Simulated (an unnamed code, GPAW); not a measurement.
# MoS2 sheet: optical absorption, part 2 of 2

Aim: how much light one layer of MoS2 absorbs, and at which energies. The cell is first relaxed with the unnamed code.

GPAW 26.7.0; DFT, LDA, plane-wave PAW (GPAW data sets), scalar-relativistic, RPA, optical limit.

So far: The starting structure; Relaxation.

### 3. Ground state

The self-consistent density comes first; it also tells whether there is a gap, which decides the occupations and the need for a Drude term.

This step: DFT, LDA, plane-wave PAW (GPAW data sets), scalar-relativistic, ground state (GPAW 26.7.0).

The cell differs from the one that the last finished run ended in (c 29.962 → 19.081 Å).

File gs.py:

```python
from ase import Atoms
from ase.dft.bandgap import bandgap
from gpaw import GPAW, PW, FermiDirac

atoms = Atoms(['Mo', 'S', 'S'],
              cell=[[3.11996595, 0.00000000, 0.00000000],
                    [1.55998298, 2.70196977, 0.00000000],
                    [0.00000000, 0.00000000, 19.08115000]],
              scaled_positions=[[0.66666667, 0.66666667, 0.50000068],
                                [1.00000000, 1.00000000, 0.41862104],
                                [1.00000000, 1.00000000, 0.58137896]],
              pbc=[True, True, False])
atoms.calc = GPAW(mode=PW(450), xc='LDA', kpts={'size': (8, 8, 1), 'gamma': True},
                  occupations=FermiDirac(0.05), maxiter=150, txt='gs.txt')
print('energy (eV)', atoms.get_potential_energy())
print('Fermi level (eV)', atoms.calc.get_fermi_level())
print('valence electrons', atoms.calc.get_number_of_electrons())
print('gap (eV)', bandgap(atoms.calc, output=None)[0])
print('direct gap (eV)', bandgap(atoms.calc, direct=True, output=None)[0])
atoms.calc.write('gs.gpw')
```

Run with:

```console
$ OMP_NUM_THREADS=1 python gs.py
```

Numbers of over 12 decimals in the logs are rounded to 6 here.

Output:

```text
__  _  _
 | _ |_)|_||  |
 |__||  | ||/\| - 26.7.0

Versions:
  Python: 3.12.14
  ASE:    3.29.0
  Numpy:  2.5.5
  Scipy:  1.18.1
  Libxc:  7.0.0

Input parameters:
  mode=PW(ecut=450.000000),
  kpts=MonkhorstPack(size=(8, 8, 1), gamma=True),
  maxiter=150,
  occupations=Occupations(name='fermi-dirac', width=0.05, fixmagmom=False),
  xc=XC(name='LDA')

Diagonalizing LCAO Hamiltonian
Converting LCAO to pw mode

            S

       Mo

            S

Atoms  # Å, Bohr magnetons
|   | symbol |        x |        y |         z |    initial magnetic moments |
| 0 |     Mo | 3.119966 | 1.801313 |  9.540588 | ( 0.0000,  0.0000,  0.0000) |
| 1 |      S | 4.679949 | 2.701970 |  7.987771 | ( 0.0000,  0.0000,  0.0000) |
| 2 |      S | 4.679949 | 2.701970 | 11.093379 | ( 0.0000,  0.0000,  0.0000) |

Unit cell  # Å
| periodic |        x |        y |         z |   lengths |    angles |
|      yes | 3.119966 | 0.000000 |  0.000000 |  3.119966 | 90.000000 |
|      yes | 1.559983 | 2.701970 |  0.000000 |  3.119966 | 90.000000 |
|       no | 0.000000 | 0.000000 | 19.081150 | 19.081150 | 60.000000 |

Number of symmetries: 2
Symmetry operations  # r_c * U_cc + t_c -> r_c
|   | kind |            matrix            |
| 0 |  E   |  1, 0, 0,  0, 1, 0,  0, 0, 1 |
| 1 |  σ   |  0, 1, 0,  1, 0, 0,  0, 0, 1 |

BZ-sampling:
  Number of BZ points: 64
  Number of IBZ points: 21

  Monkhorst-Pack size: [8, 8, 1]
  Monkhorst-Pack shift: [0.0625, 0.0625, 0.0]

K-points  # in reciprocal-cell coordinates
|     |                                coordinates |     weight |
|   0 | (  0.00000000,   0.00000000,   0.00000000) | 0.01562500 |
|   1 | (  0.12500000,  -0.12500000,   0.00000000) | 0.03125000 |
|   2 | (  0.12500000,   0.00000000,   0.00000000) | 0.06250000 |
|   3 | (  0.12500000,   0.12500000,   0.00000000) | 0.03125000 |
|   4 | (  0.25000000,  -0.25000000,   0.00000000) | 0.03125000 |
|   5 | (  0.25000000,  -0.12500000,   0.00000000) | 0.06250000 |
|   6 | (  0.25000000,   0.00000000,   0.00000000) | 0.06250000 |
|   7 | (  0.25000000,   0.12500000,   0.00000000) | 0.06250000 |
|   8 | (  0.25000000,   0.25000000,   0.00000000) | 0.03125000 |
|   9 | (  0.37500000,  -0.37500000,   0.00000000) | 0.03125000 |
| ... |                                            |            |
|  20 | (  0.50000000,   0.50000000,   0.00000000) | 0.01562500 |

Plane wave coefficients: 3547
Cutoff: 450.000000 eV

Spin-components: 1 (collinear spins)
Bands:           20
Projectors:      16
Spin-degeneracy: 2
Datatype:        complex128

Parallelization:
  kpt:    1
  domain: 1
  band:   1

Density:
  Valence electrons: 26.0
  Components: 1
  Grid points: [16 16 96]
  Charge: 0.0  # |e|

Potential:
  Grid points: [16 16 96]

species:
  Mo:
    name:    Molybdenum
    id:
    Z:       42.0
    valence: 14
    core:    28
    charge:  0.0  # [|e|]
    compensation charges:
      type: gauss
      rc: 0.38  # [Å]
      lmax: 2
    cutoffs:
      filter: 2.16  # [Å]
      core: 1.42  # [Å]
    projectors
    | kind |    occ | energy [eV] | rcut [Å] |
    |   4s |  2.000 |     -64.384 |    1.238 |
    |   5s |  1.000 |      -4.319 |    1.238 |
    |   4p |  6.000 |     -38.595 |    1.296 |
    |   5p |  0.000 |      -1.161 |    1.296 |
    |   4d |  5.000 |      -3.933 |    1.296 |
    |    d |        |      23.278 |    1.296 |

    Using partial waves for Mo as LCAO basis

  S:
    name:    Sulfur
    id:
    Z:       16.0
    valence: 6
    core:    10
    charge:  0.0  # [|e|]
    compensation charges:
      type: gauss
      rc: 0.24  # [Å]
      lmax: 2
    cutoffs:
      filter: 1.77  # [Å]
      core: 1.66  # [Å]
    projectors
    | kind |    occ | energy [eV] | rcut [Å] |
    |   3s |  2.000 |     -17.278 |    0.974 |
    |   3p |  4.000 |      -7.106 |    0.979 |
    |    s |        |       9.933 |    0.974 |
    |    p |        |      20.105 |    0.979 |
    |    d |        |       0.000 |    0.900 |

    Using partial waves for S as LCAO basis

Reference energy: -131668.980924  # eV

eigensolver:
  PPCG
  Converge bands: occupied
  niter=2

density mixing:
  MSR1-Mixer
  Pratt-step length: 0.05
  Maximum mixing coefficient: 0.75
  Old densities: 10
  SVD Regularization: 0.005
  Good broyden scale: 1.0
  Trust region scale: 1.0
  Backstep threshold: 4.0
  History deletion threshold: 6.0
  Fourier metric: weight=20.0, sigma=0.015

occupation numbers:
  Fermi-Dirac:
    width: 0.0500  # eV

poisson solver:
  ecut: 3600.000000  # eV

xc functional:
  name: None

convergence criteria:
- Maximum [total energy] change in last 3 cyles: 0.0005 eV / valence electron
- Maximum integral of absolute [dens]ity change: 0.0001 electrons / valence electron
- Maximum integral of absolute [eigenst]ate change: 4e-08 eV^2 / valence electron
maximum number of iterations: 150

SCF iterations
|iter     |      energy | eigst |  dens |
|iter:   1||  -26.293016 | +0.38 |       |
|iter:   2||  -25.840325 | -1.23 | -1.00 |
|iter:   3||  -24.778572 | -0.98 | -1.06 |
|iter:   4||  -24.739392 | -1.98 | -1.53 |
|iter:   5||  -24.738406 | -2.80 | -1.86 |
|iter:   6||  -24.732963c| -3.16 | -2.19 |
|iter:   7||  -24.732983c| -4.72 | -3.01 |
|iter:   8||  -24.733080c| -4.84 | -3.41 |
|iter:   9||  -24.732969c| -5.15 | -3.22 |
|iter:  10||  -24.732969c| -6.79 | -4.37c|
|iter:  11||  -24.732969c| -7.54c| -4.85c|

Converged in 11 steps
Energy contributions relative to reference atoms: (reference = -131668.980924)

Energy contributions:
  Kinetic:           2.952033
  Coulomb:          -8.087531
  Zero:             -0.198665
  External:          0.000000
  Xc:              -19.398807
  Entropy:          -0.000000
  Spinorbit:         0.000000
  ----------------------------
  Free energy:     -24.732969
  Extrapolated:    -24.732969

dipole moment: (-27.028886, -15.605135, 0.000006)  # |e|*Ang

Fermi level: -0.766
Eigenvalues  # (at kpt = [0.000, 0.000, 0.000])
| band index |      eig [eV] | occ [0-2] |
|          0 |       -62.364 |     2.000 |
|        ... |               |           |
|          5 |       -14.579 |     2.000 |
|          6 |        -7.503 |     2.000 |
|          7 |        -4.321 |     2.000 |
|          8 |        -4.321 |     2.000 |
|          9 |        -3.591 |     2.000 |
|         10 |        -3.141 |     2.000 |
|         11 |        -3.141 |     2.000 |
|         12 |        -1.808 |     2.000 |
|         13 |         1.252 |     0.000 |
|         14 |         1.252 |     0.000 |
|         15 |         1.540 |     0.000 |
|         16 |         1.540 |     0.000 |
|         17 |         3.895 |     0.000 |
|         18 |         4.121 |     0.000 |
|         19 |         4.702 |     0.000 |

Gap: 2.134 eV
Transition (v -> c):
  (s=0, k=0, n=12, [0.00, 0.00, 0.00]) -> (s=0, k=9, n=13, [0.38, -0.38, 0.00])
Direct/indirect transitions are different
Direct gap: 2.162 eV
Transition at: (s=0, k=9, n=12, [0.38, -0.38, 0.00])
vacuum-level: 4.465  # V

--- standard output ---
energy (eV) -24.732969
Fermi level (eV) -0.765606
valence electrons 26.0
gap (eV) 2.133878
direct gap (eV) 2.162245
```

Numbers from this step:

```
energy                 : -24.73 eV
Fermi energy           : -0.7656 eV
gap on the k-mesh      : 2.134 eV
direct gap on the mesh : 2.162 eV
electrons              : 26
```

There is a gap, 2.13 eV on this mesh (points off the mesh can give less), so no carriers' term is needed.

### 4. Bands for the response

At the fixed density, many empty bands are solved on the mesh of the response, since the spectrum sums over them.

This step: DFT, LDA, plane-wave PAW (GPAW data sets), scalar-relativistic, bands at fixed density (GPAW 26.7.0).

File nscf.py:

```python
from ase.dft.bandgap import bandgap
from gpaw import GPAW, FermiDirac

calc = GPAW('gs.gpw').fixed_density(kpts={'size': (24, 24, 1), 'gamma': True}, nbands=51, convergence={'bands': 45},
                                    occupations=FermiDirac(0.001), txt='nscf.txt')
print('gap (eV)', bandgap(calc, output=None)[0])
print('direct gap (eV)', bandgap(calc, direct=True, output=None)[0])
print('top band over the Fermi level (eV)', min(calc.get_eigenvalues(kpt=k)[44] for k in range(len(calc.get_ibz_k_points()))) - calc.get_fermi_level())
calc.write('full.gpw', mode='all')
```

Run with:

```console
$ OMP_NUM_THREADS=1 python nscf.py
```

Output:

```text
Diagonalizing LCAO Hamiltonian
Converting LCAO to pw mode
convergence criteria:
- Maximum integral of absolute [eigenst]ate change: 4e-08 eV^2 / valence electron
maximum number of iterations: 150

SCF iterations
|iter     |      energy | eigst |  dens |
|iter:   1||             | +3.38 |       |
|iter:   2||             | +2.06 |       |
|iter:   3||             | +1.17 |       |
|iter:   4||             | +0.20 |       |
|iter:   5||             | -0.69 |       |
|iter:   6||             | -1.59 |       |
|iter:   7||             | -2.40 |       |
|iter:   8||             | -3.19 |       |
|iter:   9||             | -3.90 |       |
|iter:  10||             | -4.58 |       |
|iter:  11||             | -5.16 |       |
|iter:  12||             | -5.67 |       |
|iter:  13||             | -6.08 |       |
|iter:  14||             | -6.40 |       |
|iter:  15||             | -6.69 |       |
|iter:  16||             | -6.88 |       |
|iter:  17||             | -7.22 |       |
|iter:  18||             | -7.43c|       |
SCF steps: 18
  __  _  _
 | _ |_)|_||  |
 |__||  | ||/\| - 26.7.0

Versions:
  Python: 3.12.14
  ASE:    3.29.0
  Numpy:  2.5.5
  Scipy:  1.18.1
  Libxc:  7.0.0

Input parameters:
  mode=PW(ecut=450.000000),
  convergence={'bands': 45},
  gpts=array([16, 16, 96]),
  kpts=MonkhorstPack(size=(24, 24, 1), gamma=True),
  maxiter=150,
  nbands=51,
  occupations=Occupations(name='fermi-dirac', width=0.001, fixmagmom=False),
  parallel={},
  xc=XC(name='LDA')

--- standard output ---
gap (eV) 1.846300
direct gap (eV) 1.846300
top band over the Fermi level (eV) 17.665565
```

This step gave:

* gap on the k-mesh: 1.846 eV
* direct gap on the mesh: 1.846 eV

### 5. Dielectric function, RPA

Local fields let the induced charge screen the field inside the cell, which as a rule lowers ε, most along directions where the density is uneven.

This step: DFT, LDA, plane-wave PAW (GPAW data sets), scalar-relativistic, RPA, optical limit (GPAW 26.7.0).

File df.py:

```python
from gpaw.response.df import DielectricFunction

df = DielectricFunction('full.gpw', frequencies={'type': 'nonlinear', 'domega0': 0.03, 'omega2': 8},
                        ecut=30,
                        eta=0.1,
                        nbands=45,
                        truncation='2D',
                        txt='df.txt')
for direction in ['x', 'z']:
    df.get_polarizability(xc='RPA', direction=direction, filename=f'df_{direction}.csv')
```

Run with:

```console
$ OMP_NUM_THREADS=1 python df.py
```

Output:

```text
Using integrator: PointIntegrator
NonLinearFrequencyDescriptor(from 0.000 to 86.247 eV, 527 points)
Nonperiodic BCs:  [False False  True]
Using integrator: PointIntegrator
NonLinearFrequencyDescriptor(from 0.000 to 86.247 eV, 527 points)
Nonperiodic BCs:  [False False  True]

Calculating chi0 body with:
    Ground state adapter containing:
    Number of spins: 1
    Number of kpoints: 576
    Number of irreducible kpoints: 157
    Number of completely occupied states: 13
    Number of partially occupied states: 13

    Linear response parametrization:
    q_c: [0.0, 0.0, 0.0]
    Number of frequency points: 527
    Planewave cutoff: 30.0
    Number of bands: 45
    Number of planewaves: 71
    Broadening (eta): 0.1

Integrating chi0 body.

Symmetries of q_c:
    Direct symmetries (Uq -> q): 2
    Indirect symmetries (TUq -> q): 2
In total 4 allowed symmetries.

157 groups of equivalent kpoints. 72.743056% reduction.

Integral kind: spectral function

Calculating chi0 optical extensions with:
    Ground state adapter containing:
    Number of spins: 1
    Number of kpoints: 576
    Number of irreducible kpoints: 157
    Number of completely occupied states: 13
    Number of partially occupied states: 13

    Linear response parametrization:
    Number of frequency points: 527
    Planewave cutoff: 30.0
    Number of bands: 45
    Number of planewaves: 71
    Broadening (eta): 0.1
Integrating chi0 head and wings.

Symmetries of q_c:
    Direct symmetries (Uq -> q): 2
    Indirect symmetries (TUq -> q): 2
In total 4 allowed symmetries.

157 groups of equivalent kpoints. 72.743056% reduction.

Integral kind: spectral function wings
```

Numbers from this step:

```
static polarisability along x : 6.123 Å
strongest absorbance peak     : 2.908 eV
peak absorbance               : 19.56 %
```

Some rows of df_x.csv (energy; Re and Im without local fields; Re and Im with them):

```text
0.000000, 6.423070, -0.000000, 6.123347, -0.000000
0.460735, 6.539413, 0.052215, 6.232405, 0.048900
0.943989, 6.960772, 0.130666, 6.625987, 0.121664
1.451455, 8.014844, 0.336303, 7.600410, 0.308062
1.984998, 9.545510, 3.008842, 9.076159, 2.695828
2.546682, 12.877325, 5.488231, 12.041953, 4.554431
3.138794, 2.743231, 10.123799, 3.553295, 10.674183
3.763875, 0.671997, 7.930268, 0.296525, 8.098067
4.424758, -0.158711, 7.754036, -0.659688, 7.502040
5.124608, -0.891801, 5.568763, -1.107169, 4.927642
5.866977, -1.085089, 4.344263, -0.970332, 3.812543
6.655862, -2.023873, 3.172835, -1.878060, 3.208983
7.495775, -1.227362, 1.571370, -1.293168, 1.493696
8.391833, -0.931522, 1.169645, -1.036442, 1.153225
9.349861, -0.046683, 1.598442, -0.326016, 1.398950
10.376517, 0.348250, 2.653805, 0.129051, 1.953539
11.479449, -1.483524, 1.967942, -1.137029, 1.773211
12.667487, -1.402461, 1.367609, -1.183633, 1.181133
13.950874, -1.242491, 1.200822, -0.912579, 1.004453
15.341572, -1.206492, 0.864659, -0.902676, 0.764290
16.853625, -1.055784, 0.436791, -0.701523, 0.425929
```

The absorbance of the free sheet, E ∥ x has structure finer than the step of the table below, so its rows give means over 0.5 eV, whole bins alone (the curve runs from 0 to 17.6 eV). Peaks (eV: height): 2.90: 19.5, 4.38: 17.6, 6.49: 14.0, 10.88: 14.7.

Values under the direct gap are tails of Lorentzian lines. Table of absorbance of the free sheet, E ∥ x by photon energy; means over each step:

photon energy (eV), absorbance of the free sheet, E ∥ x (%) and a bar:
```
      0.5        0.0 
      1.0        0.1 
      1.5        0.4 #
      2.0        2.8 #####
      2.5        7.4 ############
      3.0       18.0 ##############################
      3.5       16.6 ############################
      4.0       14.8 #########################
      4.5       15.7 ##########################
      5.0       13.9 #######################
      5.5       11.6 ###################
      6.0       12.4 #####################
      6.5       12.8 #####################
      7.0       10.5 #################
      7.5        7.5 ############
      8.0        7.3 ############
      8.5        5.8 ##########
      9.0        7.6 #############
      9.5        7.8 #############
     10.0        8.6 ##############
     10.5       12.3 ####################
     11.0       14.1 #######################
     11.5       11.3 ###################
     12.0       10.2 #################
     12.5        9.7 ################
     13.0        8.0 #############
     13.5        8.3 ##############
     14.0        8.1 ##############
     14.5        7.1 ############
     15.0        6.7 ###########
     15.5        6.4 ###########
     16.0        5.8 ##########
     16.5        5.0 ########
     17.0        4.7 ########
```

The Im polarisability per area has structure finer than the step of the table below, so its rows give means over 0.5 eV, whole bins alone (the curve runs from 0 to 17.6 eV). Peaks (eV: height): E ∥ x 2.90: 13.4, 4.38: 7.73; E ∥ z 9.09: 0.0972, 15.83: 0.200, 16.85: 0.220.

Values under the direct gap are tails of Lorentzian lines. Im polarisability per area against photon energy; means over each step:

| photon energy (eV) | E ∥ x (Å) | E ∥ z (Å) |
| --- | --- | --- |
| 0.5 | 0.0546 | 1.4e-4 |
| 1.0 | 0.138 | 2.9e-4 |
| 1.5 | 0.404 | 4.7e-4 |
| 2.0 | 2.23 | 7.2e-4 |
| 2.5 | 5.06 | 0.00131 |
| 3.0 | 11.7 | 0.00577 |
| 3.5 | 9.05 | 0.0108 |
| 4.0 | 6.92 | 0.0112 |
| 4.5 | 6.61 | 0.0188 |
| 5.0 | 5.13 | 0.0201 |
| 5.5 | 3.79 | 0.0181 |
| 6.0 | 3.71 | 0.0300 |
| 6.5 | 3.58 | 0.0333 |
| 7.0 | 2.64 | 0.0526 |
| 7.5 | 1.70 | 0.0526 |
| 8.0 | 1.56 | 0.0633 |
| 8.5 | 1.13 | 0.0730 |
| 9.0 | 1.43 | 0.0880 |
| 9.5 | 1.40 | 0.0783 |
| 10.0 | 1.47 | 0.0737 |
| 10.5 | 2.11 | 0.0741 |
| 11.0 | 2.36 | 0.0649 |
| 11.5 | 1.75 | 0.0915 |
| 12.0 | 1.49 | 0.0999 |
| 12.5 | 1.36 | 0.102 |
| 13.0 | 1.05 | 0.114 |
| 13.5 | 1.06 | 0.113 |
| 14.0 | 0.994 | 0.113 |
| 14.5 | 0.828 | 0.123 |
| 15.0 | 0.749 | 0.153 |
| 15.5 | 0.698 | 0.169 |
| 16.0 | 0.605 | 0.191 |
| 16.5 | 0.508 | 0.189 |
| 17.0 | 0.455 | 0.219 |

Re polarisability per area against photon energy:

| photon energy (eV) | E ∥ x (Å) | E ∥ z (Å) |
| --- | --- | --- |
| 0.0 | 6.12 | 0.375 |
| 0.5 | 6.25 | 0.375 |
| 1.0 | 6.70 | 0.376 |
| 1.5 | 7.75 | 0.378 |
| 2.0 | 8.98 | 0.381 |
| 2.5 | 11.3 | 0.385 |
| 3.0 | 4.37 | 0.392 |
| 3.5 | 2.02 | 0.392 |
| 4.0 | -0.869 | 0.396 |
| 4.5 | -1.20 | 0.406 |
| 5.0 | -1.40 | 0.402 |
| 5.5 | -1.40 | 0.409 |
| 6.0 | -0.943 | 0.426 |
| 6.5 | -1.51 | 0.422 |
| 7.0 | -1.82 | 0.431 |
| 7.5 | -1.28 | 0.425 |
| 8.0 | -1.11 | 0.436 |
| 8.5 | -0.781 | 0.430 |
| 9.0 | -0.313 | 0.433 |
| 9.5 | -0.319 | 0.413 |
| 10.0 | -0.0829 | 0.420 |
| 10.5 | 0.135 | 0.430 |
| 11.0 | -0.775 | 0.453 |
| 11.5 | -1.15 | 0.474 |
| 12.0 | -0.869 | 0.455 |
| 12.5 | -1.22 | 0.472 |
| 13.0 | -1.05 | 0.475 |
| 13.5 | -0.948 | 0.470 |
| 14.0 | -0.922 | 0.503 |
| 14.5 | -0.987 | 0.523 |
| 15.0 | -0.884 | 0.537 |
| 15.5 | -0.916 | 0.551 |
| 16.0 | -0.836 | 0.541 |
| 16.5 | -0.887 | 0.581 |
| 17.0 | -0.679 | 0.580 |
| 17.5 | -0.639 | 0.601 |

### 6. What came out

```yaml
static_polarisability_along_x: 6.12 Å
strongest_absorbance_peak: 2.91 eV
peak_absorbance: 19.6 %
```

What this shows: At this level (LDA, RPA) the MoS2 sheet has a static in-plane polarisability of 6.12 Å and absorbs 4.3 % of green light at normal incidence. In the base run the highest peak of the absorbance is 19.6 % of normally incident light, at 2.91 eV (E ∥ x, up to 18 eV). On the mesh the gap is 1.85 eV and the least direct gap 1.85 eV. Excitons and phonon-assisted transitions are missing; LDA gaps are as a rule too small, which pulls the onset down and the polarisability up. The sum runs over mesh points, so small or evenly spaced maxima can still be ripples of the mesh. The curves end at 18 eV, about where the summed bands run out. GPAW gives the polarisability directly, with the Coulomb interaction cut off across the sheet. In this version of GPAW the matrix elements of the optical limit are incomplete, which can lower ε − 1 by up to a tenth where first-row anions or d states rule, and shift it by more in d metals. Besides steps told in other documents, this task had 1 run with a known fault of program or setting; those not told in a step above aren't shown.

[Machine, clock and banner lines and Python warnings are left out of the logs.]

[Logs are printed without paths, hosts, clocks, repeated set-up lines and the standing remarks that a program may print on its own settings, such as how far it seeks lower states.]

[Hosts, paths, dates, database ids (printed as entryN), source tags and the programs' standing remarks are cut or masked in the printed files.]
